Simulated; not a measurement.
# Straining Ta2O5 (Pbam): density functionals against G0W0, part 3 of 5

Does the cheap functional get the change of gap under strain right for Ta2O5 (Pbam)?

A semilocal functional, HSE06 and G0W0, plane waves, PAW. Known limits of the many-body steps: not at the basis limit; no spin-orbit coupling; coarse k mesh.

So far. Step 9 (Hydrostatic +0.5 %: G0W0): The gap on the mesh goes from 2.72 eV to 4.46 eV, a correction of +1.74 eV. Between the two edge states, bare exchange in place of the xc potential would open the gap by 10.65 eV, and correlation takes back 8.91 eV. Step 10 (Hydrostatic +0.5 %: HSE06): The gap stands +1.58 eV against LDA.

### Step 11. Hydrostatic -3.0 %: relaxing the ions

This step: DFT, LDA, plane waves, PAW; PAW set soft_1.

The cell differs from the one that the last finished run ended in (a 6.028 → 5.818 Å, b 10.459 → 10.095 Å, c 3.700 → 3.571 Å).

Contents of input.yaml:

```yaml
crystal:
  lattice:
    - [5.81831705, 0.0, 0.0]
    - [0.0, 10.09479291, 0.0]
    - [0.0, 0.0, 3.57142651]
  atoms:
    - { symbol: Ta, position: [0.1954846875, 0.8571782369, 0.5] }
    - { symbol: Ta, position: [0.8045153125, 0.1428217631, 0.5] }
    - { symbol: Ta, position: [0.6954846875, 0.6428217631, 0.5] }
    - { symbol: Ta, position: [0.3045153125, 0.3571782369, 0.5] }
    - { symbol: O, position: [0.2633727839, 0.8910652285, 0.0] }
    - { symbol: O, position: [0.7366272161, 0.1089347715, 0.0] }
    - { symbol: O, position: [0.7633727839, 0.6089347715, 0.0] }
    - { symbol: O, position: [0.2366272161, 0.3910652285, 0.0] }
    - { symbol: O, position: [0.5006906004, 0.7755618602, 0.5] }
    - { symbol: O, position: [0.4993093996, 0.2244381398, 0.5] }
    - { symbol: O, position: [0.0006906004, 0.7244381398, 0.5] }
    - { symbol: O, position: [0.9993093996, 0.2755618602, 0.5] }
    - { symbol: O, position: [0.0, 0.0, 0.5] }
    - { symbol: O, position: [0.5, 0.5, 0.5] }
kpoints:
  mp_grid: { grid: [4, 2, 6] }
hamiltonian:
  xc: lda
  pseudopotentials: { kind: paw, paw: { folder: soft_1 }, xc_functional: pbe }
scf:
  occupations: { method: fermi_dirac, width: 0.02 }
relax:
  f_tol: 0.01
```

On the command line:

```sh
$ dft run input.yaml --threads 2 --pin off --max-ram 92160MiB --backend cuda --events-out ev --progress --plain --runs-dir out --devices 1 --max-vram 13GiB
```

Numbers of over 12 decimals in the logs are rounded to 6 here.

Output:

```text
GPUs: using 1 of 1 available (devices: 1).
[...]
GPU FFT provider: cuFFT
GPU libraries: cuBLAS 13.8.2, cuFFT 12.4.0, cuSOLVER 12.3.4
Crystal: 14 atoms, lattice volume = 209.767 Å³
Basis set: ecut = 420 eV, 4125 PW (Γ)
Bands: 70, of which v1, the nominal top of the filled ones, is band 56 counted from 1 (55 counted from 0)
Symmetry: 8 space group operations
[...]
k-points: 24 of 48
[...]
- { symbol: O, position: [0.804027, 0.589195, -3.0972110195160147e-18] }
    - { symbol: O, position: [0.195973, 0.410805, 3.0972110195160147e-18] }
    - { symbol: O, position: [0.539664, 0.779098, 0.5] }
    - { symbol: O, position: [0.460336, 0.220902, 0.5] }
    - { symbol: O, position: [0.039664, 0.720902, 0.5] }
    - { symbol: O, position: [0.960336, 0.279098, 0.5] }
    - { symbol: O, position: [-1.570604588109614e-19, 0, 0.5] }
    - { symbol: O, position: [0.5, 0.500000, 0.5] }
[key lines of the parts left out:]
SCF converged after 2 iterations
Free energy (F): -44299.114969 eV
Fermi energy:    6.990012 eV
```

It took 14 s on 1 × NVIDIA H100 80GB HBM3 (shared by 6 runs) with 2 threads of AMD EPYC 7R13 (Zen 3), shared host; peak memory 1 GiB.

Step by step:

| step | energy less that of the first step (eV) | largest force component (eV/Å) |
| --- | --- | --- |
| 1 | 0.0000 | 1.4639 |
| 2 | -0.9801 | 0.4271 |
| 3 | -1.0880 | 0.1810 |
| 4 | -1.0966 | 0.0784 |
| 5 | -1.0981 | 0.0732 |
| 6 | -1.0986 | 0.0091 |
| 7 | -1.0986 | 0.0091 |

Forces are held to the 8 operations that the run works with; a distortion that breaks them can't arise in this run.

The atoms that moved most (Å):

| atom | dx | dy | dz | length |
| --- | --- | --- | --- | --- |
| O5 | 0.237 | 0.199 | 0.000 | 0.309 |
| O7 | 0.237 | -0.199 | 0.000 | 0.309 |
| O6 | -0.237 | -0.199 | 0.000 | 0.309 |
| O8 | -0.237 | 0.199 | 0.000 | 0.309 |
| O9 | 0.227 | 0.036 | 0.000 | 0.230 |
| O11 | 0.227 | -0.036 | 0.000 | 0.230 |
| O10 | -0.227 | -0.036 | 0.000 | 0.230 |
| O12 | -0.227 | 0.036 | 0.000 | 0.230 |

### Step 12. Hydrostatic -3.0 %: LDA

Contents of input.yaml:

```yaml
crystal:
  lattice:
    - [5.81831705, 0.0, 0.0]
    - [0.0, 10.09479291, 0.0]
    - [0.0, 0.0, 3.57142651]
  atoms:
    - { symbol: Ta, position: [0.225389819, 0.8648525001, 0.5] }
    - { symbol: Ta, position: [0.774610181, 0.1351474999, 0.5] }
    - { symbol: Ta, position: [0.725389819, 0.6351474999, 0.5] }
    - { symbol: Ta, position: [0.274610181, 0.3648525001, 0.5] }
    - { symbol: O, position: [0.3040266649, 0.9108046702, 0.0] }
    - { symbol: O, position: [0.6959733351, 0.0891953298, 0.0] }
    - { symbol: O, position: [0.8040266649, 0.5891953298, 0.0] }
    - { symbol: O, position: [0.1959733351, 0.4108046702, 0.0] }
    - { symbol: O, position: [0.5396640107, 0.7790980863, 0.5] }
    - { symbol: O, position: [0.4603359893, 0.2209019137, 0.5] }
    - { symbol: O, position: [0.0396640107, 0.7209019137, 0.5] }
    - { symbol: O, position: [0.9603359893, 0.2790980863, 0.5] }
    - { symbol: O, position: [0.0, 0.0, 0.5] }
    - { symbol: O, position: [0.5, 0.5, 0.5] }
kpoints:
  mp_grid: { grid: [4, 2, 6] }
  band_path:
    path:
      - [0.0, 0.0, 0.0]
      - [0.5, 0.0, 0.0]
      - [0.5, 0.5, 0.0]
      - [0.0, 0.5, 0.0]
      - [0.0, 0.0, 0.5]
      - [0.5, 0.0, 0.5]
      - [0.5, 0.5, 0.5]
      - [0.0, 0.5, 0.5]
      - [0.1, 0.0, 0.5]
    npoints: 1
hamiltonian:
  xc: lda
  pseudopotentials: { kind: paw, paw: { folder: soft_1 }, xc_functional: pbe }
scf:
  occupations: { method: fermi_dirac, width: 0.02 }
  n_extra_bands: 8
output:
  eigenvalues: true
  forces: true
  stress: true
```

Output:

```text
[...]
GPUs: using 1 of 1 available (devices: 1).
[...]
GPU FFT provider: cuFFT
GPU libraries: cuBLAS 13.8.2, cuFFT 12.4.0, cuSOLVER 12.3.4
Crystal: 14 atoms, lattice volume = 209.767 Å³
Basis set: ecut = 420 eV, 4125 PW (Γ)
Bands: 64, of which v1, the nominal top of the filled ones, is band 56 counted from 1 (55 counted from 0)
Symmetry: 8 space group operations
[...]
k-point 0: bands = [... 52 lower, 4.3956, 4.6682, 4.7260, 4.7462, 8.5368, 8.9161, 8.9860, 9.7330, ... 4 higher]
  k-point 1: bands = [... 52 lower, 4.6371, 4.7853, 4.7995, 4.8885, 8.9239, 9.0169, 9.3652, 9.5449, ... 4 higher]
  k-point 2: bands = [... 52 lower, 4.6663, 4.7771, 5.2504, 5.3960, 8.6969, 9.2944, 9.7276, 9.7972, ... 4 higher]
  k-point 23: bands = [... 52 lower, 4.3987, 4.3987, 5.4632, 5.4632, 9.8117, 9.8117, 10.0851, 10.0851, ... 4 higher]
[key lines of the parts left out:]
SCF converged after 11 iterations
Free energy (F): -44299.114969 eV
Fermi energy:    6.990002 eV
P = ⅓ Tr σ = 1.3311 GPa (13.311 kbar)
```

Elapsed: 7.4 s, on 1 × NVIDIA H100 80GB HBM3 (shared by 6 runs) with 2 threads; peak memory 0.97 GiB; 6.8 s of CPU time.

This step gave:

```yaml
pressure: 1.331 GPa
gap: 2.934 eV
valence_top_at: Z
conduction_bottom_at: Z
least_direct_gap: 2.934 eV
```

The gap is direct, at (0.000, 0.000, 0.500).

### Step 13. Hydrostatic -3.0 %: G0W0

This step: G0W0 on LDA, plane waves, PAW; PAW set soft_1.

input.yaml, the sections that differ from step 12:

```yaml
kpoints:
  mp_grid: { grid: [2, 2, 4] }
scf:
  occupations: { method: fixed }
gw:
  n_empty_bands: 864
  ecut_chi: 140
  qp_bands: [v4, c4]
  qp_kpoints: band_edges
  screening: { model: contour_deformation }
# crystal, hamiltonian: as in step 12
# output: removed
```

Output:

```text
GPUs: using 1 of 1 available (devices: 1).
[...]
GPU FFT provider: cuFFT
GPU libraries: cuBLAS 13.8.2, cuFFT 12.4.0, cuSOLVER 12.3.4
Crystal: 14 atoms, lattice volume = 209.767 Å³
Basis set: ecut = 420 eV, 4125 PW (Γ)
Bands: 70, of which v1, the nominal top of the filled ones, is band 56 counted from 1 (55 counted from 0)
Symmetry: 8 space group operations
[...]
k-points: 12 of 16
[...]
0    60      9.7324   -13.2395    -4.5551   -19.0683  0.7921    11.0287    11.0060  root
[...]
11    57      9.8112   -14.0855    -4.7560   -20.1768  0.7839    11.1740    11.1466  root
    11    58      9.8112   -14.0855    -4.7560   -20.1768  0.7839    11.1740    11.1466  root
    11    59     10.0855   -11.1543    -4.2556   -16.4769  0.8007    11.1676    11.1525  root
    11    60     10.0855   -11.1543    -4.2556   -16.4769  0.8007    11.1676    11.1525  root
[key lines of the parts left out:]
SCF converged after 11 iterations
Free energy (F): -44299.097410 eV
Fermi energy:    5.515800 eV
```

Elapsed: 51 s, on 1 × NVIDIA H100 80GB HBM3 (shared by 6 runs) with 2 threads; peak memory 2.9 GiB.

Numbers from this step:

| Property | Result |
| --- | --- |
| bands summed | 920 |
| RPA ε∞ on this mesh (eigenvalues) | 3.976, 3.992, 4.753 |
| plane waves in the screening matrix | 799 |
| G0W0 gap on the mesh | 4.577 eV |
| k of the valence top | 0, 0, -0.5 |
| k of the conduction bottom | 0, 0, -0.5 |
| starting gap on the mesh | 2.933 eV |
| least direct G0W0 gap on the computed points | 4.577 eV |

The gap on the mesh goes from 2.93 eV to 4.58 eV, a correction of +1.64 eV. Between the two edge states, bare exchange in place of the xc potential would open the gap by 10.54 eV, and correlation takes back 8.89 eV.

### Step 14. Hydrostatic -3.0 %: HSE06

This step: DFT, HSE06, plane waves, PAW; PAW set soft_1.

Edit input.yaml of step 13 so:

```diff
@@ -22,12 +22,21 @@
   mp_grid: { grid: [2, 2, 4] }
+  band_path:
+    path:
+      - [0.0, 0.0, 0.0]
+      - [0.5, 0.0, 0.0]
+      - [0.5, 0.5, 0.0]
+      - [0.0, 0.5, 0.0]
+      - [0.0, 0.0, 0.5]
+      - [0.5, 0.0, 0.5]
+      - [0.5, 0.5, 0.5]
+      - [0.0, 0.5, 0.5]
+      - [0.1, 0.0, 0.5]
+    npoints: 1
 hamiltonian:
-  xc: lda
-  pseudopotentials: { kind: paw, paw: { folder: soft_1 }, xc_functional: pbe }
+  xc: hse06
+  pseudopotentials: { kind: paw, paw: { folder: soft_1 } }
 scf:
   occupations: { method: fixed }
-gw:
-  n_empty_bands: 864
-  ecut_chi: 140
-  qp_bands: [v4, c4]
-  qp_kpoints: band_edges
-  screening: { model: contour_deformation }
+  n_extra_bands: 8
+output:
+  eigenvalues: true
```

Output:

```text
[...]
GPUs: using 1 of 1 available (devices: 1).
[...]
GPU FFT provider: cuFFT
GPU libraries: cuBLAS 13.8.2, cuFFT 12.4.0, cuSOLVER 12.3.4
Crystal: 14 atoms, lattice volume = 209.767 Å³
Basis set: ecut = 420 eV, 4125 PW (Γ)
Bands: 64, of which v1, the nominal top of the filled ones, is band 56 counted from 1 (55 counted from 0)
Symmetry: 8 space group operations
[...]
k-points: 12 of 16
[...]
Fermi energy:    4.839937 eV
[...]
--- Band table (eV; the first three rows and the last of 12) ---
  k-point 0: bands = [... 52 lower, 3.6853, 3.9625, 4.0083, 4.0583, 9.4522, 9.8547, 9.9318, 10.7037, ... 4 higher]
  k-point 1: bands = [... 52 lower, 3.8785, 3.9688, 4.3789, 4.5117, 9.7901, 10.3735, 10.3904, 10.6036, ... 4 higher]
  k-point 2: bands = [... 52 lower, 3.9721, 4.0870, 4.6689, 4.8399, 9.3732, 10.1366, 10.9789, 11.0537, ... 4 higher]
  k-point 11: bands = [... 52 lower, 3.6529, 3.6529, 4.7817, 4.7817, 10.8006, 10.8006, 11.0691, 11.0691, ... 4 higher]
[key lines of the parts left out:]
Free energy (F): -45421.082678 eV
```

Run time: 40 s. Hardware: 1 × NVIDIA H100 80GB HBM3 (shared by 6 runs) with 2 threads; peak memory 1.4 GiB; 54 s of CPU time.

This step gave:

| Item | Value |
| --- | --- |
| gap | 4.533 eV |
| valence top at | Z |
| conduction bottom at | Z |
| least direct gap | 4.533 eV |

The gap stands +1.60 eV against LDA.

### Step 15. Uniaxial along z -4.0 %: relaxing the ions

This step: DFT, LDA, plane waves, PAW; PAW set soft_1.

The cell differs from the one that the last finished run ended in (a 5.818 → 5.998 Å, b 10.095 → 10.407 Å, c 3.571 → 3.535 Å).

Contents of input.yaml:

```yaml
crystal:
  lattice:
    - [5.998265, 0.0, 0.0]
    - [0.0, 10.407003, 0.0]
    - [0.0, 0.0, 3.53460768]
  atoms:
    - { symbol: Ta, position: [0.1954846875, 0.8571782369, 0.5] }
    - { symbol: Ta, position: [0.8045153125, 0.1428217631, 0.5] }
    - { symbol: Ta, position: [0.6954846875, 0.6428217631, 0.5] }
    - { symbol: Ta, position: [0.3045153125, 0.3571782369, 0.5] }
    - { symbol: O, position: [0.2633727839, 0.8910652285, 0.0] }
    - { symbol: O, position: [0.7366272161, 0.1089347715, 0.0] }
    - { symbol: O, position: [0.7633727839, 0.6089347715, 0.0] }
    - { symbol: O, position: [0.2366272161, 0.3910652285, 0.0] }
    - { symbol: O, position: [0.5006906004, 0.7755618602, 0.5] }
    - { symbol: O, position: [0.4993093996, 0.2244381398, 0.5] }
    - { symbol: O, position: [0.0006906004, 0.7244381398, 0.5] }
    - { symbol: O, position: [0.9993093996, 0.2755618602, 0.5] }
    - { symbol: O, position: [0.0, 0.0, 0.5] }
    - { symbol: O, position: [0.5, 0.5, 0.5] }
kpoints:
  mp_grid: { grid: [4, 2, 6] }
hamiltonian:
  xc: lda
  pseudopotentials: { kind: paw, paw: { folder: soft_1 }, xc_functional: pbe }
scf:
  occupations: { method: fermi_dirac, width: 0.02 }
relax:
  f_tol: 0.01
```

Output:

```text
GPUs: using 1 of 1 available (devices: 1).
[...]
GPU FFT provider: cuFFT
GPU libraries: cuBLAS 13.8.2, cuFFT 12.4.0, cuSOLVER 12.3.4
Crystal: 14 atoms, lattice volume = 220.644 Å³
Basis set: ecut = 420 eV, 4301 PW (Γ)
Bands: 70, of which v1, the nominal top of the filled ones, is band 56 counted from 1 (55 counted from 0)
Symmetry: 8 space group operations
[...]
k-points: 24 of 48
[...]
- { symbol: O, position: [0.707839, 0.093435, 0.0] }
    - { symbol: O, position: [0.792161, 0.593435, 0.0] }
    - { symbol: O, position: [0.207839, 0.406565, 0.0] }
    - { symbol: O, position: [0.504106, 0.767918, 0.500000] }
    - { symbol: O, position: [0.495894, 0.232082, 0.500000] }
    - { symbol: O, position: [0.00410595, 0.732082, 0.500000] }
    - { symbol: O, position: [0.995894, 0.267918, 0.500000] }
    - { symbol: O, position: [2.039115603987503e-19, 2.381258460531415e-19, 0.500000] }
    - { symbol: O, position: [0.5, 0.500000, 0.500000] }
[key lines of the parts left out:]
SCF converged after 4 iterations
Free energy (F): -44299.105210 eV
Fermi energy:    6.417232 eV
```

Elapsed: 21 s, on 1 × NVIDIA H100 80GB HBM3 (shared by 6 runs) with 2 threads; peak memory 1 GiB.

Relaxation path:

| step | energy less that of the first step (eV) | largest force component (eV/Å) |
| --- | --- | --- |
| 1 | 0.0000 | 1.0292 |
| 2 | -0.3690 | 0.4167 |
| 3 | -0.4814 | 0.3290 |
| 4 | -0.4957 | 0.1936 |
| 5 | -0.5003 | 0.0147 |
| 6 | -0.5003 | 0.0151 |
| 7 | -0.5003 | 0.0006 |

Forces are held to the 8 operations that the run works with; a distortion that breaks them can't arise in this run.

The atoms that moved most (Å):

| atom | dx | dy | dz | length |
| --- | --- | --- | --- | --- |
| O5 | 0.173 | 0.161 | 0.000 | 0.236 |
| O7 | 0.173 | -0.161 | 0.000 | 0.236 |
| O6 | -0.173 | -0.161 | 0.000 | 0.236 |
| O8 | -0.173 | 0.161 | 0.000 | 0.236 |
| O11 | 0.020 | 0.080 | 0.000 | 0.082 |
| O10 | -0.020 | 0.080 | 0.000 | 0.082 |
| O12 | -0.020 | -0.080 | 0.000 | 0.082 |
| O9 | 0.020 | -0.080 | 0.000 | 0.082 |

### Step 16. Uniaxial along z -4.0 %: LDA

Contents of input.yaml:

```yaml
crystal:
  lattice:
    - [5.998265, 0.0, 0.0]
    - [0.0, 10.407003, 0.0]
    - [0.0, 0.0, 3.53460768]
  atoms:
    - { symbol: Ta, position: [0.2058313323, 0.8618741015, 0.5] }
    - { symbol: Ta, position: [0.7941686677, 0.1381258985, 0.5] }
    - { symbol: Ta, position: [0.7058313323, 0.6381258985, 0.5] }
    - { symbol: Ta, position: [0.2941686677, 0.3618741015, 0.5] }
    - { symbol: O, position: [0.292160589, 0.9065646823, 0.0] }
    - { symbol: O, position: [0.707839411, 0.0934353177, 0.0] }
    - { symbol: O, position: [0.792160589, 0.5934353177, 0.0] }
    - { symbol: O, position: [0.207839411, 0.4065646823, 0.0] }
    - { symbol: O, position: [0.5041059483, 0.7679176974, 0.5] }
    - { symbol: O, position: [0.4958940517, 0.2320823026, 0.5] }
    - { symbol: O, position: [0.0041059483, 0.7320823026, 0.5] }
    - { symbol: O, position: [0.9958940517, 0.2679176974, 0.5] }
    - { symbol: O, position: [0.0, 0.0, 0.5] }
    - { symbol: O, position: [0.5, 0.5, 0.5] }
kpoints:
  mp_grid: { grid: [4, 2, 6] }
  band_path:
    path:
      - [0.0, 0.0, 0.0]
      - [0.5, 0.0, 0.0]
      - [0.5, 0.5, 0.0]
      - [0.0, 0.5, 0.0]
      - [0.0, 0.0, 0.5]
      - [0.5, 0.0, 0.5]
      - [0.5, 0.5, 0.5]
      - [0.0, 0.5, 0.5]
      - [0.1, 0.0, 0.5]
    npoints: 1
hamiltonian:
  xc: lda
  pseudopotentials: { kind: paw, paw: { folder: soft_1 }, xc_functional: pbe }
scf:
  occupations: { method: fermi_dirac, width: 0.02 }
  n_extra_bands: 8
output:
  eigenvalues: true
  forces: true
  stress: true
```

Output:

```text
[...]
GPUs: using 1 of 1 available (devices: 1).
[...]
GPU FFT provider: cuFFT
GPU libraries: cuBLAS 13.8.2, cuFFT 12.4.0, cuSOLVER 12.3.4
Crystal: 14 atoms, lattice volume = 220.644 Å³
Basis set: ecut = 420 eV, 4301 PW (Γ)
Bands: 64, of which v1, the nominal top of the filled ones, is band 56 counted from 1 (55 counted from 0)
Symmetry: 8 space group operations
[...]
k-point 0: bands = [... 52 lower, 3.8138, 4.1076, 4.1502, 4.2012, 7.9921, 8.2196, 8.3251, 9.3947, ... 4 higher]
  k-point 1: bands = [... 52 lower, 4.1235, 4.1628, 4.2056, 4.2283, 8.2155, 8.4380, 8.6966, 9.1369, ... 4 higher]
  k-point 2: bands = [... 52 lower, 3.9421, 4.0264, 4.5985, 4.7331, 8.1238, 8.8499, 9.0453, 9.1292, ... 4 higher]
  k-point 23: bands = [... 52 lower, 3.6979, 3.6979, 4.7822, 4.7822, 9.2372, 9.2372, 9.4889, 9.4889, ... 4 higher]
[key lines of the parts left out:]
SCF converged after 11 iterations
Free energy (F): -44299.105210 eV
Fermi energy:    6.417215 eV
P = ⅓ Tr σ = 0.2433 GPa (2.433 kbar)
```

The job ended after 11 s (1 × NVIDIA H100 80GB HBM3 (shared by 6 runs) with 2 threads; peak memory 0.98 GiB).

Numbers from this step:

```
pressure             : 0.2433 GPa
gap                  : 3.144 eV
valence top at       : Z
conduction bottom at : Z
least direct gap     : 3.144 eV
```

The gap is direct, at (0.000, 0.000, 0.500).

### Step 17. Uniaxial along z -4.0 %: G0W0

This step: G0W0 on LDA, plane waves, PAW; PAW set soft_1.

input.yaml, the sections that differ from step 16:

```yaml
kpoints:
  mp_grid: { grid: [2, 2, 4] }
scf:
  occupations: { method: fixed }
gw:
  n_empty_bands: 864
  ecut_chi: 140
  qp_bands: [v4, c4]
  qp_kpoints: band_edges
  screening: { model: contour_deformation }
# crystal, hamiltonian: as in step 16
# output: removed
```

Output:

```text
GPUs: using 1 of 1 available (devices: 1).
[...]
GPU FFT provider: cuFFT
GPU libraries: cuBLAS 13.8.2, cuFFT 12.4.0, cuSOLVER 12.3.4
Crystal: 14 atoms, lattice volume = 220.644 Å³
Basis set: ecut = 420 eV, 4301 PW (Γ)
Bands: 70, of which v1, the nominal top of the filled ones, is band 56 counted from 1 (55 counted from 0)
Symmetry: 8 space group operations
[...]
k-points: 12 of 16
[...]
0    60      9.3943   -13.0206    -4.5489   -18.8523  0.7900    10.7018    10.6771  root
[...]
11    57      9.2373   -14.0687    -4.7039   -20.1230  0.7815    10.6170    10.5877  root
    11    58      9.2373   -14.0687    -4.7039   -20.1230  0.7815    10.6170    10.5877  root
    11    59      9.4882   -14.4915    -4.3349   -20.1734  0.7784    10.8631    10.8351  root
    11    60      9.4882   -14.4915    -4.3349   -20.1734  0.7784    10.8631    10.8351  root
[key lines of the parts left out:]
SCF converged after 11 iterations
Free energy (F): -44299.092381 eV
Fermi energy:    4.845560 eV
```

Wall time 1.8 min (1 × NVIDIA H100 80GB HBM3 (shared by 6 runs) with 2 threads); peak memory 3.1 GiB.

Numbers from this step:

```yaml
bands_summed: 920
rpa_eps_infinity_on_this_mesh_eigenvalues: 3.843, 3.873, 4.472
plane_waves_in_the_screening_matrix: 845
g0w0_gap_on_the_mesh: 4.890 eV
k_of_the_valence_top: 0, 0, -0.5
k_of_the_conduction_bottom: 0, 0, 0
starting_gap_on_the_mesh: 3.144 eV
least_direct_g0w0_gap_on_the_computed_points: 4.896 eV
```

The gap on the mesh goes from 3.14 eV to 4.89 eV, a correction of +1.75 eV. Between the two edge states, bare exchange in place of the xc potential would open the gap by 10.72 eV, and correlation takes back 8.98 eV.

(Part 3 of 5 ends here.)

[Paths, hosts, dates, memory and timing lines, banners, echoed tables and standing remarks are left out of the program output.]

[Logs are printed without paths, hosts, clocks, repeated set-up lines and the standing remarks that a program may print on its own settings, such as how far it seeks lower states.]

[Runs of the session that timed out or met a known fault of the program may be left out.]

[Cells called generated may have been cut or substituted from an entry of the Crystallography Open Database or the Materials Project.]

[Hosts, paths, dates, database ids (printed as entryN), source tags and the programs' standing remarks are cut or masked in the printed files.]
